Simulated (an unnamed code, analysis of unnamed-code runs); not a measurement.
# V_O in SiO2 (P3_121): charge-transition levels and formation energies

Wanted: the transition levels of a vacancy in SiO2 (P3_121), from a cell of 72 host atoms with 1 O taken out.

Main program and level: unnamed code; place-levels on PBE runs: charge-transition levels and formation energies with image-charge correction and potential alignment at the atomic sites; PAW set soft_1.

### 1. Starting point

The cell holds 71 atoms: 24 Si and 47 O. Cell: a = 10.042 Å, b = 10.042 Å, c = 11.019 Å, α = 90.0°, β = 90.0°, γ = 120.0°. It derives from SiO2 (space group P3_121). Nearest the centre at fractional (0.293, 0.421, 0.564): Si10 at 1.63 Å, Si29 at 1.63 Å, O9 at 2.63 Å, O34 at 2.65 Å, O33 at 2.65 Å, O15 at 2.65 Å, O4 at 2.68 Å, O14 at 2.68 Å.

Known beforehand: the electronic dielectric constant, (2.49, 2.49, 2.52), and the static one, (4.64, 4.64, 4.86), computed on the host (DFPT, PBEsol, on the r2SCAN cell), and a cell off the functional's own equilibrium shifts the ionic part.

The cell's shortest repeat is 10.0 Å.

### 2. Charge states

A transition level is the Fermi level at which two charge states cost the same, so each charge needs its own total energy, at its own relaxed structure.

Each atom starts 0.05 Å or so off its site in a random direction. Forces are taken at the zone centre alone. The cell holds 1 electron fewer than the neutral one, with a uniform background that keeps it neutral on the whole. The electron count is odd, so at least one spin is unpaired; this run locks the moment at 1 μB.

The sampling was tested on the host first: at the k-points planned (1x1x1 Gamma-centred) its energy lies 0.001 eV an atom from the dense-mesh value, under the bound of 0.02 eV set for this test; that bounds the host's error, not the defect's.

One of the inputs; charge, spin and start change from state to state.

qp1_M1.relax_smeared/input.yaml reads:

```yaml
crystal:
  lattice:
    - [10.04161212, 0.0, 0.0]
    - [-5.02080606, 8.69629119, 0.0]
    - [0.0, 0.0, 11.01850023]
  atoms:
    - { symbol: Si, position: [0.26176461, 0.26176461, 0.0] }
    - { symbol: Si, position: [0.0, 0.23823539, 0.33333333] }
[... 1 atom line left out ...]
    - { symbol: O, position: [0.1279374, 0.20722399, 0.39723509] }
[... 4 atom lines left out ...]
    - { symbol: O, position: [0.42071341, 0.29277601, 0.43609824] }
    - { symbol: Si, position: [0.26176461, 0.26176461, 0.5] }
    - { symbol: Si, position: [0.0, 0.23823539, 0.83333333] }
    - { symbol: Si, position: [0.23823539, 0.0, 0.66666667] }
[... 1 atom line left out ...]
    - { symbol: O, position: [0.07928659, 0.3720626, 0.73056842] }
    - { symbol: O, position: [0.20722399, 0.1279374, 0.60276491] }
[... 9 atom lines left out ...]
    - { symbol: O, position: [0.3720626, 0.57928659, 0.26943158] }
    - { symbol: O, position: [0.42071341, 0.79277601, 0.43609824] }
    - { symbol: Si, position: [0.26176461, 0.76176461, 0.5] }
[... 1 atom line left out ...]
    - { symbol: Si, position: [0.23823539, 0.5, 0.66666667] }
[... 3 atom lines left out ...]
    - { symbol: O, position: [0.20722399, 0.6279374, 0.60276491] }
    - { symbol: O, position: [0.3720626, 0.57928659, 0.76943158] }
[... 9 atom lines left out ...]
    - { symbol: O, position: [0.92071341, 0.29277601, 0.43609824] }
[... 5 atom lines left out ...]
    - { symbol: O, position: [0.57928659, 0.3720626, 0.73056842] }
[... 4 atom lines left out ...]
    - { symbol: Si, position: [0.5, 0.73823539, 0.33333333] }
[... 1 atom line left out ...]
    - { symbol: O, position: [0.6279374, 0.70722399, 0.39723509] }
[... 6 atom lines left out ...]
    - { symbol: Si, position: [0.5, 0.73823539, 0.83333333] }
[... 4 atom lines left out ...]
    - { symbol: O, position: [0.70722399, 0.6279374, 0.60276491] }
[... 1 atom line left out ...]
    - { symbol: O, position: [0.92071341, 0.79277601, 0.93609824] }
  host:
    repeats: [2, 2, 2]
    atoms:
      - { symbol: Si, position: [0.52352922, 0.52352922, 0.0] }
      - { symbol: Si, position: [0.0, 0.47647078, 0.66666667] }
      # ... 7 more atoms of the perfect host
total_charge: 1
basis:
  ecutwfc: 420
  xc_grid: 2
hamiltonian:
  xc: pbe
  pseudopotentials: { kind: paw, paw: { folder: soft_1 } }
kpoints:
  mp_grid: { grid: [1, 1, 1] }
magnetization:
  spin_polarized: true
  initial_magnetization: 1
  spin_locking: { lock_magnetization: hard }
scf:
  occupations: { method: fermi_dirac, width: 0.01 }
  max_iter: 60
output:
  forces: true
  charged_corrections:
    epsilon: [2.49, 2.49, 2.52]
    static_epsilon: [4.64, 4.64, 4.86]
    defect_position: [0.292776, 0.420713, 0.563902]
relax:
  f_tol: 0.01
  max_steps: 80
  random_displacement: { amplitude: 0.05, seed: 6547 }
checkpoint:
  write: "../qp1_M1.relax_smeared.run"
  compress: false
  write_wavefunctions: true
  write_every: 100000
```

Started as:

```console
$ dft run input.yaml --threads 4 --pin off --max-ram 11304MiB --backend cpu --events-out ev --progress --plain --runs-dir out
```

The run of this state that the levels use, under PBE:

qp1_M1.point/input.yaml reads:

```yaml
crystal:
  checkpoint: "../qp1_M1.relax_smeared.run"
  host: checkpoint
total_charge: 1
basis:
  ecutwfc: 420
  xc_grid: 2
hamiltonian:
  xc: pbe
  pseudopotentials: { kind: paw, paw: { folder: soft_1 } }
kpoints:
  mp_grid: { grid: [1, 1, 1] }
magnetization:
  spin_polarized: true
  initial_magnetization: 1
  spin_locking: { lock_magnetization: hard }
scf:
  occupations: { method: fermi_dirac, width: 0.01 }
  max_iter: 60
output:
  forces: true
  eigenvalues: true
  charged_corrections:
    epsilon: [2.49, 2.49, 2.52]
    static_epsilon: [4.64, 4.64, 4.86]
    defect_position: [0.292776, 0.420713, 0.563902]
  eigenstates: { localisation: true }
  populations: true
  efg: {}
checkpoint:
  read: "../qp1_M1.relax_smeared.run"
  write: "../qp1_M1.point.run"
  compress: false
  write_wavefunctions: false
  write_every: 100000
```

Relaxations under PBE at the zone centre alone; times on 4 threads of Arm Neoverse V1, shared host:

| charge | moment (μB) | occupations | outcome | steps | largest displacement against the far atoms (Å) | time |
| --- | --- | --- | --- | --- | --- | --- |
| 0 | 0 | fermi-dirac | converged | 9 | 0.56 | 52 s |
| +1 | 1 | fermi-dirac | converged | 12 | 0.41 | 2.5 min |
| +2 | 0 | fermi-dirac | converged | 24 | 1.47 | 2.3 min |

Single points under PBE at the zone centre alone; times on 4 threads of Arm Neoverse V1, shared host:

| charge | moment (μB) | occupations | outcome | time |
| --- | --- | --- | --- | --- |
| 0 | 0 | fermi-dirac | converged | 5.8 s |
| +1 | 1 | fermi-dirac | converged | 16 s |
| +2 | 0 | fermi-dirac | converged | 5.7 s |

Distances (Å) from the ideal centre to the nearest atoms after relaxation with PBE:

| charge | moment (μB) | 1. | 2. | 3. | 4. | 5. | 6. |
| --- | --- | --- | --- | --- | --- | --- | --- |
| 0 | 0 | Si 1.25 | Si 1.39 | O 2.19 | O 2.37 | O 2.43 | O 2.46 |
| +1 | 1 | Si 1.59 | Si 1.66 | O 2.32 | O 2.49 | O 2.50 | O 2.58 |
| +2 | 0 | Si 2.21 | O 2.47 | O 2.59 | O 2.90 | O 2.92 | O 2.95 |

### 3. place-levels, PBE

A charged cell interacts with its images and the background, and its potential has another zero than the host's. place-levels removes the first by a point-charge model, screened by the static dielectric constant since the ions have relaxed around the charge, and the second by comparing potentials at atoms far from the defect.

The host is a run of the defect-free crystal in the same cutoffs, grids and k-points, so that basis and sampling errors cancel in part in the differences. Its band edges come from a run of the primitive cell that searches the zone for them. The host is run in a cell of 18 atoms on a matching mesh. Chemical potentials are energies per atom of O (O2 molecule), run with the same functional and cutoff.

levels.point.yaml reads:

```yaml
host:
  run: host.point.run
  levels_from: { run: edges.point.run }
states: [q0.point.run, qp1_M1.point.run, qp2.point.run]
geometry_from:
  q0.point.run: q0.relax_smeared.run
  qp1_M1.point.run: qp1_M1.relax_smeared.run
  qp2.point.run: qp2.relax_smeared.run
  host.point.run: host.relax.run
chemical_potentials:
  O:
    energy: -564.975157
    dataset: <sha256 of the dataset>
epsilon: [2.49, 2.49, 2.52]
static_epsilon: [4.64, 4.64, 4.86]
vertical:
  - { from: qp1_M1.point.run, to: qp1_M1.point_neutral.run }
  - { from: qp2.point.run, to: qp2.point_neutral.run }
```

Started as:

```console
$ dft place-levels levels.point.yaml -- --threads 4 --pin off --max-ram 11304MiB
```

Numbers of over 12 decimals in the logs are rounded to 6 here.

The program printed:

```text
[... repeated set-up lines and file paths are left out, and long positions are rounded to six places ...]
(+2/+1) 2.388 eV above the valence edge, 3.296 eV under the conduction edge; not on the lower envelope
(+1/0) 0.409 eV above the valence edge, 5.275 eV under the conduction edge; not on the lower envelope
(+2/0) 1.399 eV above the valence edge, 4.286 eV under the conduction edge: charges between them are lowest nowhere
formation energy of charge +2: +2.382 eV with the Fermi level at the valence edge
formation energy of charge +1: +4.770 eV with the Fermi level at the valence edge
formation energy of charge 0: +5.179 eV with the Fermi level at the valence edge
vertical +1 to 0: no energy, since no alignment is typed
  the change from vertical[0].from (qp1_M1.point.run) to vertical[0].to (qp1_M1.point_neutral.run): by its potential at epsilon [2.49, 2.49, 2.52] it stands at 0.257 0.369 0.585, with an rms radius of about 1.6 Å (0.5 1.1 1.1 Å across the planes of the cell's [...]
vertical +2 to 0: no energy, since no alignment is typed
  the change from vertical[1].from (qp2.point.run) to vertical[1].to (qp2.point_neutral.run): by its potential at epsilon [2.49, 2.49, 2.52] it stands at 0.217 0.195 0.512, with an rms radius of about 4.2 Å (1.8 2.6 2.8 Å across the planes of the cell's [...]
  edges by pbe of host.levels_from (edges.point.run), its mesh sampled to repeats of 27.55 Å (the valence edge +0.013 eV and the conduction edge -0.000 eV from those of the host's own run), gap 5.684 eV; the host is sampled to repeats of 10.04 Å
  the defect's cells are sampled to repeats of 10.04 Å, like sampling
  charge +2: -42014.6519 eV with its correction of +0.966 eV, at epsilon [4.64, 4.64, 4.86], aligned at sites: -0.3965 eV, mean over 36 atomic sites at or beyond 5.02 Å from the defect at [0.2928, 0.4207, 0.5639], with +0.009323 for the charge's moments and [...]
  charge +1: -42010.2988 eV with its correction of +0.306 eV, at epsilon [4.64, 4.64, 4.86], aligned at sites: -0.1341 eV, mean over 36 atomic sites at or beyond 5.02 Å from the defect at [0.2928, 0.4207, 0.5639], with +0.001130 for the charge's moments and [...]
  charge 0: +0.000 eV for its dipole among its images, +0.000 omitted
  of states[2] (qp2.point.run): it parts from the run at its places by a charge that spreads by about 2.6 Å along one vector (1.5 Å or more is wide), by its potential at epsilon [2.49, 2.49, 2.52], taken for that of held ions (one typed too small widens it), [...]
  of states[1] (qp1_M1.point.run): its only k-point is the zone centre, where a defect's energies can be off by tenths of an eV or more: see "From the zone centre to a mesh" in the quickstart; [...]
  of states[0] (q0.point.run): its only k-point is the zone centre, where a defect's energies can be off by tenths of an eV or more: see "From the zone centre to a mesh" in the quickstart; [...]
  of vertical[0].from (qp1_M1.point.run): its only k-point is the zone centre, where a defect's energies can be off by tenths of an eV or more: see "From the zone centre to a mesh" in the quickstart; [...]
  of vertical[0].to (qp1_M1.point_neutral.run): its only k-point is the zone centre, where a defect's energies can be off by tenths of an eV or more: see "From the zone centre to a mesh" in the quickstart; [...]
  of vertical[1].from (qp2.point.run): its only k-point is the zone centre, where a defect's energies can be off by tenths of an eV or more: see "From the zone centre to a mesh" in the quickstart; [...]
  of vertical[1].to (qp2.point_neutral.run): its only k-point is the zone centre, where a defect's energies can be off by tenths of an eV or more: see "From the zone centre to a mesh" in the quickstart
```

Run time: 0.32 s. Hardware: 4 threads of Arm Neoverse V1, shared host.

Levels between the charges placed, in eV above the valence top:

|  | gap (eV) | (+2/+1) | (+1/0) |
| --- | --- | --- | --- |
| PBE | 5.68 | 2.39 | 0.41 |

Corrections by state:

| charge | moment (μB) | image terms and alignment (eV) | band filling (eV) | ε used | over the lowest of its charge, as the program ranks them, band filling apart (eV) |
| --- | --- | --- | --- | --- | --- |
| +2 | 0.0 | 0.966 | - | principal values (4.64, 4.64, 4.86) | 0.000 |
| +1 | 1.0 | 0.306 | - | principal values (4.64, 4.64, 4.86) | 0.000 |
| 0 | 0.0 | 0.000 | - | - | 0.000 |

The charged structures listed were also run neutral, and place-levels reads from each pair, by the potential or the spins, how wide the charge is by which they differ; that can be the carrier of either run.

| charge | rms radius (Å) | spread where it is widest against the cell (Å) | wide from (Å) | reading |
| --- | --- | --- | --- | --- |
| +2 | 4.2 | 2.59 | 1.51 | wide |
| +1 | 1.6 | 1.09 | 1.51 | narrow |

The neutral runs of these pairs need not share the spin of the lowest neutral state, and very wide values only mean spread over the cell.

From the program's caveats on the states, each cut to its opening words:

- charge +2: it parts from the run at its places by a charge that spreads by about 2.6 Å along one vector (1.5 Å or more is wide), by its potential at epsilon [2.49, 2.49, [...]
- charge +2, +1 (1 μB), 0: its only k-point is the zone centre, where a defect's energies can be off by tenths of an eV or more
- charge +2: its alignment with the host at atomic sites is doubtful: a part of the defect, Si at [0.2022, 0.5814, 0.7472], stands 3.00 Å off the defect's place or the [...]
- charge +2: the far atoms show a dipole or second moment of the defect's charge, for which the correction takes or leaves out 0.55 eV: further moments aren't read, and the [...]
- charge +1 (1 μB): its displacements don't fall off away from the defect: farther atoms stand 0.039 Å off the host's places
- charge 0: its displacements don't fall off away from the defect: farther atoms stand 0.07 Å off the host's places

The host's formation energy from the elements is -2.776 eV per atom; it sets how far the chemical potentials can move.

Limit set by the element alone; other compounds of these elements are not counted. Chemical potentials from the elements' reference states: O 0.00 eV, Si -8.33 eV. Formation energy by charge state (O-rich; gap 5.68 eV):

| charge | at valence top (eV) | at conduction bottom (eV) | correction included (eV) |
| --- | --- | --- | --- |
| +2 | 2.38 | 13.75 | 0.97 |
| +1 | 4.77 | 10.45 | 0.31 |
| 0 | 5.18 | 5.18 | 0.00 |

Fermi level (eV), lowest formation energy (eV) and a bar from the least value:
```
     0.00       2.38 
     0.52       3.41 ###########
     1.03       4.45 ######################
     1.55       5.18 ##############################
     2.07       5.18 ##############################
     2.58       5.18 ##############################
     3.10       5.18 ##############################
     3.62       5.18 ##############################
     4.14       5.18 ##############################
     4.65       5.18 ##############################
     5.17       5.18 ##############################
     5.68       5.18 ##############################
```

Limit set by the element alone; other compounds of these elements are not counted. Chemical potentials from the elements' reference states: Si 0.00 eV, O -4.16 eV. Formation energy by charge state (Si-rich; gap 5.68 eV):

| charge | at valence top (eV) | at conduction bottom (eV) | correction included (eV) |
| --- | --- | --- | --- |
| +2 | -1.78 | 9.59 | 0.97 |
| +1 | 0.61 | 6.29 | 0.31 |
| 0 | 1.02 | 1.02 | 0.00 |

| Fermi level (eV) | lowest formation energy (eV) |
| --- | --- |
| 0.00 | -1.78 |
| 0.52 | -0.75 |
| 1.03 | 0.28 |
| 1.55 | 1.02 |
| 2.07 | 1.02 |
| 2.58 | 1.02 |
| 3.10 | 1.02 |
| 3.62 | 1.02 |
| 4.14 | 1.02 |
| 4.65 | 1.02 |
| 5.17 | 1.02 |
| 5.68 | 1.02 |

### 4. Another choice

In this try the input is made faulty on purpose, to show what that does.

Another version of the file is tried.

levels.try0.yaml is levels.point.yaml with these lines changed:

```diff
-  run: host.point.run
+  run: q0.point.run
```

Started as:

```console
$ dft place-levels levels.try0.yaml -- --threads 4 --pin off --max-ram 11304MiB
```

The program printed:

```text
Error: geometry_from (host.point.run): no state or end of a change is of that run, nor, for geometry_from, the host
```

The job ended after 0.01 s (4 threads of Arm Neoverse V1, shared host).

The change: a defect cell named as host.

The command refused this file.

### 5. A changed set-up

The levels are placed again with one choice changed, to see how much they rest on it.

levels.try1.yaml is levels.point.yaml with these lines changed:

```diff
-epsilon: [2.49, 2.49, 2.52]
-static_epsilon: [4.64, 4.64, 4.86]
+epsilon: 3.32
+static_epsilon: 6.27
```

Started as:

```console
$ dft place-levels levels.try1.yaml -- --threads 4 --pin off --max-ram 11304MiB
```

The program printed:

```text
[...]
formation energy of charge +2: +2.084 eV with the Fermi level at the valence edge
formation energy of charge +1: +4.698 eV with the Fermi level at the valence edge
formation energy of charge 0: +5.179 eV with the Fermi level at the valence edge
vertical +1 to 0: no energy, since no alignment is typed
vertical +2 to 0: no energy, since no alignment is typed
[...]
[... the lines on each state left out ...]
```

Run time: 0.33 s. Hardware: 4 threads of Arm Neoverse V1, shared host.

The change: single dielectric constants in place of the tensors, a third over their means.

Levels in eV above the valence top; the changed ones are not the defect's:

|  | gap (eV) | (+2/+1) | (+1/0) |
| --- | --- | --- | --- |
| changed | 5.68 | 2.61 | 0.48 |
| as set up | 5.68 | 2.39 | 0.41 |

The largest shift is 0.23 eV.

### 6. Summary of results

```
gap of the host                                                          : 5.68 eV (PBE)
level (plus 2/plus 1)                                                    : 2.39 eV above the valence top, not a change between lowest states
level (plus 1/0)                                                         : 0.41 eV above the valence top, not a change between lowest states
level (plus 2/0)                                                         : 1.40 eV above the valence top
lowest of the charges placed, just above the valence top (0.02 eV)       : +2
lowest of the charges placed, just below the conduction bottom (0.02 eV) : 0
lowest formation energy at mid-gap of the charges run, O-rich            : 5.18 eV
lowest formation energy at mid-gap of the charges run, Si-rich           : 1.02 eV
```

**Reading.** Of the charges placed (0, +1 and +2), the lowest changes at 1.40 eV (+2/0) above the valence top, in a gap of 5.68 eV. (+2/0) passes over charge +1, which lies 0.99 eV above the two there; a lower structure or spin state of it, if missed, would change that. Charges above +2 and below 0 were not placed, so these runs say nothing of levels that involve them. States placed: +2 at 0 μB; +1 at 1 μB; 0 at 0 μB. Other spin states or structures, where not listed, weren't placed. The program doubts the alignment of potentials for at least one state, a sign that the cell is small. Keep in mind: sampling at the zone centre alone can move energies of charged and open-shell states by tenths of an eV or more in cells of this size; PBE makes the gap too small and tends to spread out bound carriers; where a gas molecule sets a chemical potential or the host's formation energy, its binding is uncorrected.

[Logs are printed without paths, hosts, clocks, repeated set-up lines and the standing remarks that a program may print on its own settings, such as how far it seeks lower states.]

[Hosts, paths, dates, database ids (printed as entryN), source tags and the programs' standing remarks are cut or masked in the printed files.]

[Where a table of states has a column of steps, it counts the stored structures, which are thinned; the runs took as many ionic steps or more.]

[A defect's name tells the site on which it was built; relaxed atoms can leave that site.]

[For some hosts the program warned that the k-mesh of the response run may be too coarse for force constants and the static dielectric constant; such warnings are not shown here.]
